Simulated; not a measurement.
# Cu_B in BP (F-43m): charge-transition levels and formation energies

Aim: at which Fermi levels does Cu_B in BP (F-43m) change its charge? The model is a cell of 54 host atoms with 1 B taken out and 1 Cu put in.

Method: place-levels on r2SCAN runs: charge-transition levels and formation energies with image-charge correction and potential alignment at the atomic sites; PAW set soft_1.

In doubt: warnings of the run leave room for a lower electronic state (in some of the runs), so energies may not be the lowest and differences between runs may mislead.

## Step 1: The starting structure

The cell holds 54 atoms: 26 B, 27 P and 1 Cu. Cell: a = 9.623 Å, b = 9.623 Å, c = 9.623 Å, α = 60.0°, β = 60.0°, γ = 60.0°. It derives from BP (space group F-43m). Nearest the centre at fractional (0.667, 0.333, 0.667): Cu47 at 0.00 Å, P22 at 1.96 Å, P40 at 1.96 Å, P24 at 1.96 Å, P28 at 1.96 Å, B41 at 3.21 Å, B35 at 3.21 Å, B29 at 3.21 Å.

The host's dielectric constants go in as inputs: 9.31 for the electrons alone, 9.42 with the ions, computed on the host (DFPT, PBEsol, on the r2SCAN cell), and a cell off the functional's own equilibrium shifts the ionic part.

The cell's shortest repeat is 9.6 Å.

## Step 2: The runs of each charge state

A transition level is the Fermi level at which two charge states cost the same, so each charge needs its own total energy, at its own relaxed structure.

Random displacements of about 0.05 Å break the site symmetry at the start, so that the relaxation can reach a distorted minimum if there is one. Forces are taken on a 2×2×2 shifted mesh. The cell holds 2 electrons more than the neutral one, with a uniform background that keeps it neutral on the whole.

The sampling was tested on the host first: at the k-points planned (1x1x1 shifted 0.25 0.25 0.25) its energy lies 0.152 eV an atom from the dense-mesh value, so the final energies take a denser sampling.

One state's input; the others differ in charge, spin, start and seed, and in occupations where the table says so.

qm2.relax/input.yaml

```yaml
crystal:
  lattice:
    - [0.0, 6.80455623, 6.80455623]
    - [6.80455623, 0.0, 6.80455623]
    - [6.80455623, 6.80455623, 0.0]
  atoms:
    - { symbol: B, position: [0.0, 0.0, 0.0] }
    - { symbol: P, position: [0.25, 0.25, 0.25] }
[... 2 atom lines left out ...]
    - { symbol: B, position: [0.0, 0.0, 0.66666667] }
    - { symbol: P, position: [0.25, 0.25, 0.91666667] }
[... 2 atom lines left out ...]
    - { symbol: B, position: [0.0, 0.33333333, 0.33333333] }
    - { symbol: P, position: [0.25, 0.58333333, 0.58333333] }
    - { symbol: B, position: [0.0, 0.33333333, 0.66666667] }
[... 10 atom lines left out ...]
    - { symbol: P, position: [0.58333333, 0.25, 0.58333333] }
[... 1 atom line left out ...]
    - { symbol: P, position: [0.58333333, 0.25, 0.91666667] }
    - { symbol: B, position: [0.33333333, 0.33333333, 0.0] }
    - { symbol: P, position: [0.58333333, 0.58333333, 0.25] }
[... 1 atom line left out ...]
    - { symbol: P, position: [0.58333333, 0.58333333, 0.58333333] }
    - { symbol: B, position: [0.33333333, 0.33333333, 0.66666667] }
[... 5 atom lines left out ...]
    - { symbol: B, position: [0.33333333, 0.66666667, 0.66666667] }
[... 1 atom line left out ...]
    - { symbol: B, position: [0.66666667, 0.0, 0.0] }
[... 2 atom lines left out ...]
    - { symbol: P, position: [0.91666667, 0.25, 0.58333333] }
    - { symbol: B, position: [0.66666667, 0.0, 0.66666667] }
[... 1 atom line left out ...]
    - { symbol: B, position: [0.66666667, 0.33333333, 0.0] }
[... 1 atom line left out ...]
    - { symbol: B, position: [0.66666667, 0.33333333, 0.33333333] }
[... 1 atom line left out ...]
    - { symbol: Cu, position: [0.66666667, 0.33333333, 0.66666667] }
[... 3 atom lines left out ...]
    - { symbol: B, position: [0.66666667, 0.66666667, 0.33333333] }
[... 1 atom line left out ...]
    - { symbol: B, position: [0.66666667, 0.66666667, 0.66666667] }
    - { symbol: P, position: [0.91666667, 0.91666667, 0.91666667] }
  host:
    repeats: [3, 3, 3]
    atoms:
      - { symbol: B, position: [0.0, 0.0, 0.0] }
      - { symbol: P, position: [0.75, 0.75, 0.75] }
total_charge: -2
basis:
  ecutwfc: 500
  xc_grid: 2
hamiltonian:
  xc: r2scan
  pseudopotentials: { kind: paw, paw: { folder: soft_1 } }
kpoints:
  mp_grid: { grid: [2, 2, 2], shift: [0.5, 0.5, 0.5] }
scf:
  occupations: { method: fixed }
  max_iter: 80
output:
  forces: true
  charged_corrections:
    epsilon: 9.31
    static_epsilon: 9.42
    defect_position: [0.666667, 0.333333, 0.666667]
relax:
  f_tol: 0.02
  max_steps: 80
  random_displacement: { amplitude: 0.05, seed: 3107 }
checkpoint:
  write: "../qm2.relax.run"
  compress: false
  write_wavefunctions: true
  write_every: 100000
```

Launch:

```bash
$ dft run input.yaml --threads 4 --pin off --max-ram 7536MiB --backend cpu --events-out ev --progress --plain --runs-dir out
```

The run of this state that the levels use, under r2SCAN:

qm2.point/input.yaml

```yaml
crystal:
  checkpoint: "../qm2.relax.run"
  host: checkpoint
total_charge: -2
basis:
  ecutwfc: 500
  xc_grid: 2
hamiltonian:
  xc: r2scan
  pseudopotentials: { kind: paw, paw: { folder: soft_1 } }
kpoints:
  mp_grid: { grid: [2, 2, 2], shift: [0.5, 0.5, 0.5] }
scf:
  occupations: { method: fixed }
  max_iter: 80
output:
  forces: true
  eigenvalues: true
  charged_corrections:
    epsilon: 9.31
    static_epsilon: 9.42
    defect_position: [0.666667, 0.333333, 0.666667]
  eigenstates: { localisation: true }
  populations: true
checkpoint:
  read: "../qm2.relax.run"
  write: "../qm2.point.run"
  compress: false
  write_wavefunctions: false
  write_every: 100000
```

Relaxations under r2SCAN at a 2×2×2 shifted mesh; times on 4 threads of Arm Neoverse V1, shared host:

| charge | moment (μB) | occupations | outcome | steps | largest displacement against the far atoms (Å) | time |
| --- | --- | --- | --- | --- | --- | --- |
| −2 | 0 | fixed | converged | 6 | 0.12 | 3.1 min |
| −1 | 1 | fixed | converged | 8 | 0.16 | 9.2 min |
| 0 | 0 | fixed | converged | 7 | 0.18 | 3.9 min |
| 0 | 2 | fixed | converged | 5 | 0.17 | 6.3 min |
| +1 | 1 | fixed | converged | 8 | 0.19 | 8.6 min |
| +1 | 3 | fixed | converged | 5 | 0.19 | 6.2 min |
| −2 | 2 | fixed | converged | 6 | 0.16 | 8.1 min |

Single points under r2SCAN at a 2×2×2 shifted mesh; times on 4 threads of Arm Neoverse V1, shared host:

| charge | moment (μB) | occupations | outcome | time |
| --- | --- | --- | --- | --- |
| −2 | 0 | fixed | converged | 26 s |
| −1 | 1 | fixed | converged | 60 s |
| 0 | 0 | fixed | converged | 30 s |
| 0 | 2 | fixed | converged | 67 s |
| +1 | 1 | fixed | converged | 66 s |
| +1 | 3 | fixed | converged | 60 s |
| −2 | 2 | fixed | converged | 59 s |

Distances (Å) from Cu47 to the nearest atoms after relaxation with r2SCAN:

| charge | moment (μB) | 1. | 2. | 3. | 4. | 5. | 6. |
| --- | --- | --- | --- | --- | --- | --- | --- |
| −2 | 0 | P 2.08 | P 2.08 | P 2.08 | P 2.08 | B 3.23 | B 3.23 |
| −2 | 2 | P 2.09 | P 2.11 | P 2.11 | P 2.12 | B 3.20 | B 3.21 |
| −1 | 1 | P 2.09 | P 2.10 | P 2.11 | P 2.11 | B 3.21 | B 3.21 |
| 0 | 0 | P 2.09 | P 2.12 | P 2.14 | P 2.14 | B 3.20 | B 3.20 |
| 0 | 2 | P 2.13 | P 2.13 | P 2.13 | P 2.13 | B 3.22 | B 3.22 |
| +1 | 1 | P 2.14 | P 2.15 | P 2.15 | P 2.16 | B 3.21 | B 3.21 |
| +1 | 3 | P 2.15 | P 2.15 | P 2.15 | P 2.15 | B 3.23 | B 3.23 |

## Step 3: place-levels, r2SCAN

A charged cell interacts with its images and the background, and its potential has another zero than the host's. place-levels removes the first by a point-charge model, screened by the static dielectric constant since the ions have relaxed around the charge, and the second by comparing potentials at atoms far from the defect.

The host is a run of the defect-free crystal in the same cutoffs, grids and k-points, so that basis and sampling errors cancel in part in the differences. The host is run in a cell of 2 atoms on a matching mesh. Its band edges are searched through the zone by a band path, so the gap is smaller than, or equal to, that on the mesh. Chemical potentials are energies per atom of B (alpha-rhombohedral (B12)) and Cu (fcc), run with the same functional and cutoff.

levels.point.yaml

```yaml
host:
  run: host.point.run
states: [qm2.point.run, qm1_M1.point.run, q0.point.run, q0_M2.point.run, qp1_M1.point.run, qp1_M3.point.run, qm2_M2.point.run]
geometry_from:
  qm2.point.run: qm2.relax.run
  qm1_M1.point.run: qm1_M1.relax.run
  q0.point.run: q0.relax.run
  q0_M2.point.run: q0_M2.relax.run
  qp1_M1.point.run: qp1_M1.relax.run
  qp1_M3.point.run: qp1_M3.relax.run
  qm2_M2.point.run: qm2_M2.relax.run
  host.point.run: host.relax.run
chemical_potentials:
  B:
    energy: -156.554104
    dataset: <sha256 of the dataset>
  Cu:
    energy: -6631.253193
    dataset: "<sha256 of the dataset>"
epsilon: 9.31
static_epsilon: 9.42
vertical:
  - { from: qm2.point.run, to: qm2.point_neutral.run }
  - { from: qm1_M1.point.run, to: qm1_M1.point_neutral.run }
  - { from: qp1_M1.point.run, to: qp1_M1.point_neutral.run }
  - { from: qp1_M3.point.run, to: qp1_M3.point_neutral.run }
  - { from: qm2_M2.point.run, to: qm2_M2.point_neutral.run }
```

Launch:

```bash
$ dft place-levels levels.point.yaml -- --threads 4 --pin off --max-ram 7536MiB
```

Numbers of over 12 decimals in the logs are rounded to 6 here.

The program printed:

```text
[... repeated set-up lines and file paths are left out, and long positions are rounded to six places ...]
(+1/0) 0.115 eV above the valence edge, 1.293 eV under the conduction edge
(0/-1) 0.692 eV above the valence edge, 0.716 eV under the conduction edge
(-1/-2) 1.383 eV above the valence edge, 0.025 eV under the conduction edge
formation energy of charge +1: +3.386 eV with the Fermi level at the valence edge
formation energy of charge 0: +3.501 eV with the Fermi level at the valence edge
formation energy of charge -1: +4.192 eV with the Fermi level at the valence edge
formation energy of charge -2: +5.575 eV with the Fermi level at the valence edge
vertical -2 to 0: no energy, since no alignment is typed
  the change from vertical[0].from (qm2.point.run) to vertical[0].to (qm2.point_neutral.run): by its potential at epsilon 9.31 it stands at 0.634 0.299 0.633, with an rms radius of about 2.6 Å (1.5 1.5 1.5 Å across the planes of the cell's vectors); [...]
vertical -1 to 0: no energy, since no alignment is typed
  the change from vertical[1].from (qm1_M1.point.run) to vertical[1].to (qm1_M1.point_neutral.run): by its potential at epsilon 9.31 it stands at 0.632 0.298 0.627, with an rms radius of about 2.7 Å (1.6 1.6 1.5 Å across the planes of the cell's vectors); [...]
vertical +1 to 0: no energy, since no alignment is typed
  the change from vertical[2].from (qp1_M1.point.run) to vertical[2].to (qp1_M1.point_neutral.run): by its potential at epsilon 9.31 it stands at 0.614 0.284 0.616, with an rms radius of about 2.1 Å (1.1 1.3 1.2 Å across the planes of the cell's vectors); [...]
vertical +1 to 0: no energy, since no alignment is typed
  the change from vertical[3].from (qp1_M3.point.run) to vertical[3].to (qp1_M3.point_neutral.run): by its potential at epsilon 9.31 it stands at 0.621 0.287 0.621, with an rms radius of about 1.5 Å (0.9 0.9 0.9 Å across the planes of the cell's vectors); [...]
vertical -2 to 0: no energy, since no alignment is typed
  the change from vertical[4].from (qm2_M2.point.run) to vertical[4].to (qm2_M2.point_neutral.run): by its potential at epsilon 9.31 it stands at 0.625 0.298 0.626, with an rms radius of about 4.0 Å (2.3 2.4 2.2 Å across the planes of the cell's vectors); [...]
  edges by r2scan, gap 1.407 eV; the host is sampled to repeats of 19.25 Å
  the defect's cells are sampled to repeats of 19.25 Å, like sampling
  charge +1: -31231.1332 eV with its correction of +0.323 eV, at epsilon 9.42, aligned at sites: +0.0652 eV, mean over 19 atomic sites at or beyond 4.81 Å from the defect at [0.6667, 0.3333, 0.6667], with +0.000000 for the charge's moments and without [...]
  charge 0: +0.000 eV for its dipole among its images, +0.000 omitted
  charge -1: -31211.8679 eV with its correction of +0.059 eV, at epsilon 9.42, aligned at sites: +0.1990 eV, mean over 19 atomic sites at or beyond 4.81 Å from the defect at [0.6667, 0.3333, 0.6667], with +0.000000 for the charge's moments and without [...]
  charge -2: -31201.2559 eV with its correction of +0.543 eV, at epsilon 9.42, aligned at sites: +0.2437 eV, mean over 19 atomic sites at or beyond 4.81 Å from the defect at [0.6667, 0.3333, 0.6667], with +0.000000 for the charge's moments and without [...]
  charge +1: states[5] (qp1_M3.point.run) stands 0.555 eV higher, with a moment of 3.00 μB against 1.00
  charge 0: states[2] (q0.point.run) stands 0.024 eV higher, with a moment of 0.00 μB against 2.00
  charge -2: states[6] (qm2_M2.point.run) stands 0.950 eV higher, with a moment of 2.00 μB against 0.00
  of states[4] (qp1_M1.point.run): its alignment with the host at atomic sites is doubtful: the mean over the far sites moves by -0.1002 eV from their farther parts to their nearer, more than 0.05 eV. [...]
  of states[3] (q0_M2.point.run): stability_check_not_made
  of states[1] (qm1_M1.point.run): it parts from the run at its places by a charge that spreads by about 1.6 Å along one vector (1.4 Å or more is wide), by its potential at epsilon 9.31, taken for that of held ions (one typed too small widens it), where the [...]
  of states[0] (qm2.point.run): it parts from the run at its places by a charge that spreads by about 1.5 Å along one vector (1.4 Å or more is wide), by its potential at epsilon 9.31, taken for that of held ions (one typed too small widens it), where the cell [...]
  of states[5] (qp1_M3.point.run): its alignment with the host at atomic sites is doubtful: the mean over the far sites moves by -0.0748 eV from their farther parts to their nearer, more than 0.05 eV. [...]
  of states[2] (q0.point.run): the far atoms show a dipole or second moment of the defect's charge, for which the correction takes or leaves out 0.117 eV: further moments aren't read, and the relaxed atoms' own pattern can pass for one, so compare a larger [...]
  of states[6] (qm2_M2.point.run): it parts from the run at its places by a charge that spreads by about 2.4 Å along one vector (1.4 Å or more is wide), by its potential at epsilon 9.31, taken for that of held ions (one typed too small widens it), where the [...]
  of vertical[0].from (qm2.point.run): it parts from the run at its places by a charge that spreads by about 1.5 Å along one vector (1.4 Å or more is wide), by its potential at epsilon 9.31, taken for that of held ions (one typed too small widens it), where [...]
  of vertical[0].to (qm2.point_neutral.run): band_overlap_at_count; minimisation_begun; stability_check_not_made; unresolved_pair_at_count
  of vertical[1].from (qm1_M1.point.run): band_overlap_at_count; stability_check_not_made; of the run under geometry_from: band_overlap_at_count; [...]
  of vertical[1].to (qm1_M1.point_neutral.run): band_overlap_at_count
  of vertical[2].from (qp1_M1.point.run): band_overlap_at_count; stability_check_not_made; of the run under geometry_from: band_overlap_at_count
  of vertical[2].to (qp1_M1.point_neutral.run): band_overlap_at_count
  of vertical[3].from (qp1_M3.point.run): its moments are held at its close (magnetization.spin_locking), by a field of 0.209 eV a Bohr magneton, and its energy and levels are of the state that this holds: a run that lets them go can end lower; [...]
  of vertical[3].to (qp1_M3.point_neutral.run): negative_readings_unjudged; band_overlap_at_count; minimisation_begun; stability_check_not_made; unresolved_pair_at_count
  of vertical[4].from (qm2_M2.point.run): its moments are held at its close (magnetization.spin_locking), by a field of 0.583 eV a Bohr magneton, and its energy and levels are of the state that this holds: a run that lets them go can end lower; [...]
  of vertical[4].to (qm2_M2.point_neutral.run): band_overlap_at_count
```

Run time: 0.78 s. Hardware: 4 threads of Arm Neoverse V1, shared host.

Levels between the charges placed, in eV above the valence top:

|  | gap (eV) | (+1/0) | (0/−1) | (−1/−2) |
| --- | --- | --- | --- | --- |
| r2SCAN | 1.41 | 0.11 | 0.69 | 1.38 |

Corrections by state:

| charge | moment (μB) | image terms and alignment (eV) | band filling (eV) | ε used | over the lowest of its charge, as the program ranks them, band filling apart (eV) |
| --- | --- | --- | --- | --- | --- |
| +1 | 1.0 | 0.323 | - | 9.42 | 0.000 |
| 0 | 2.0 | 0.000 | - | - | 0.000 |
| −1 | 1.0 | 0.059 | - | 9.42 | 0.000 |
| −2 | 0.0 | 0.543 | - | 9.42 | 0.000 |
| +1 | 3.0 | 0.340 | - | 9.42 | 0.555 |
| 0 | 0.0 | 0.000 | - | - | 0.024 |
| −2 | 2.0 | 0.447 | - | 9.42 | 0.950 |

The charged structures listed were also run neutral, and place-levels reads from each pair, by the potential or the spins, how wide the charge is by which they differ; that can be the carrier of either run.

| charge | rms radius (Å) | spread where it is widest against the cell (Å) | wide from (Å) | reading |
| --- | --- | --- | --- | --- |
| +1 | 2.1 | 1.26 | 1.36 | narrow |
| −1 | 2.7 | 1.63 | 1.36 | wide |
| −2 | 2.6 | 1.49 | 1.36 | wide |

The neutral runs of these pairs need not share the spin of the lowest neutral state, and very wide values only mean spread over the cell.

From the program's caveats on the states, each cut to its opening words:

- charge +1 (1 μB): its alignment with the host at atomic sites is doubtful: the mean over the far sites moves by -0.1002 eV from their farther parts to their nearer, more than [...]
- charge +1 (1 μB), −1 (1 μB), 0, −2 (2 μB): filled levels lie above empty ones at the fixed electron count
- charge +1 (1 μB), 0 (2 μB), −1 (1 μB), +1 (3 μB), −2 (2 μB): flagged: stability check not made
- charge −1 (1 μB): it parts from the run at its places by a charge that spreads by about 1.6 Å along one vector (1.4 Å or more is wide), by its potential at epsilon 9.31, taken [...]
- charge −1 (1 μB): its alignment with the host at atomic sites is doubtful: the mean over the far sites moves by +0.1502 eV from their farther parts to their nearer, more than [...]
- charge −2: it parts from the run at its places by a charge that spreads by about 1.5 Å along one vector (1.4 Å or more is wide), by its potential at epsilon 9.31, taken [...]
- charge −2: its alignment with the host at atomic sites is doubtful: the mean over the far sites moves by +0.2677 eV from their farther parts to their nearer, more than [...]
- charge +1 (3 μB): its alignment with the host at atomic sites is doubtful: the mean over the far sites moves by -0.0748 eV from their farther parts to their nearer, more than [...]
- charge +1 (3 μB): its moments are held at its close (magnetization.spin_locking), by a field of 0.209 eV a Bohr magneton, and its energy and levels are of the state that this [...]
- charge 0: the far atoms show a dipole or second moment of the defect's charge, for which the correction takes or leaves out 0.117 eV: further moments aren't read, and [...]
- charge −2 (2 μB): it parts from the run at its places by a charge that spreads by about 2.4 Å along one vector (1.4 Å or more is wide), by its potential at epsilon 9.31, taken [...]
- charge −2 (2 μB): its alignment with the host at atomic sites is doubtful: the mean over the far sites moves by +0.1008 eV from their farther parts to their nearer, more than [...]
- charge −2 (2 μB): its moments are held at its close (magnetization.spin_locking), by a field of 0.583 eV a Bohr magneton, and its energy and levels are of the state that this [...]

Chemical potentials of the elements' reference phases, run alike. Formation energy by charge state (elemental references; gap 1.41 eV):

| charge | at valence top (eV) | at conduction bottom (eV) | correction included (eV) |
| --- | --- | --- | --- |
| +1 | 3.39 | 4.79 | 0.32 |
| 0 | 3.50 | 3.50 | 0.00 |
| −1 | 4.19 | 2.78 | 0.06 |
| −2 | 5.57 | 2.76 | 0.54 |

```
Fermi level (eV)  lowest formation energy (eV)
            0.00                          3.39
            0.13                          3.50
            0.26                          3.50
            0.38                          3.50
            0.51                          3.50
            0.64                          3.50
            0.77                          3.42
            0.90                          3.30
            1.02                          3.17
            1.15                          3.04
            1.28                          2.91
            1.41                          2.76
```

## Step 4: What came out

```json
{
  "gap of the host": "1.41 eV (r2SCAN)",
  "level (plus 1/0)": "0.11 eV above the valence top",
  "level (0/minus 1)": "0.69 eV above the valence top",
  "level (minus 1/minus 2)": "1.38 eV above the valence top",
  "lowest of the charges placed, just above the valence top (0.02 eV)": "+1",
  "lowest of the charges placed, just below the conduction bottom (0.02 eV)": "−2",
  "lowest formation energy at mid-gap of the charges run, elemental references": "3.49 eV"
}
```

What this shows: Of the charges placed (−2, −1, 0 and +1), the lowest changes at 0.11 eV (+1/0), 0.69 eV (0/−1) and 1.38 eV (−1/−2) above the valence top, in a gap of 1.41 eV. (+1/0) and (−1/−2) lie nearer to a band edge than the share of the finite-size correction in them (0.32 and 0.48 eV), and that correction holds for a localised charge alone. (+1/0) and (−1/−2) lie 0.11 and 0.02 eV from a band edge, less than the doubt on such levels. Charges above +1 and below −2 were not placed, so these runs say nothing of levels that involve them. States placed: +1 at 1 μB and 3 μB; 0 at 2 μB and 0 μB; −1 at 1 μB; −2 at 0 μB and 2 μB. Other spin states or structures, where not listed, weren't placed. Cu is taken at its element; compounds, which aren't counted here, bound the chemical potentials and would shift these formation energies. The program doubts the alignment of potentials for at least one state, a sign that the cell is small. What this leaves open: r2SCAN makes the gap too small and tends to spread out bound carriers.

[Logs are printed without paths, hosts, clocks, repeated set-up lines and the standing remarks that a program may print on its own settings, such as how far it seeks lower states.]

[Hosts, paths, dates, database ids (printed as entryN), source tags and the programs' standing remarks are cut or masked in the printed files.]

[Where a table of states has a column of steps, it counts the stored structures, which are thinned; the runs took as many ionic steps or more.]

[A defect's name tells the site on which it was built; relaxed atoms can leave that site.]

[For some hosts the program warned that the k-mesh of the response run may be too coarse for force constants and the static dielectric constant; such warnings are not shown here.]
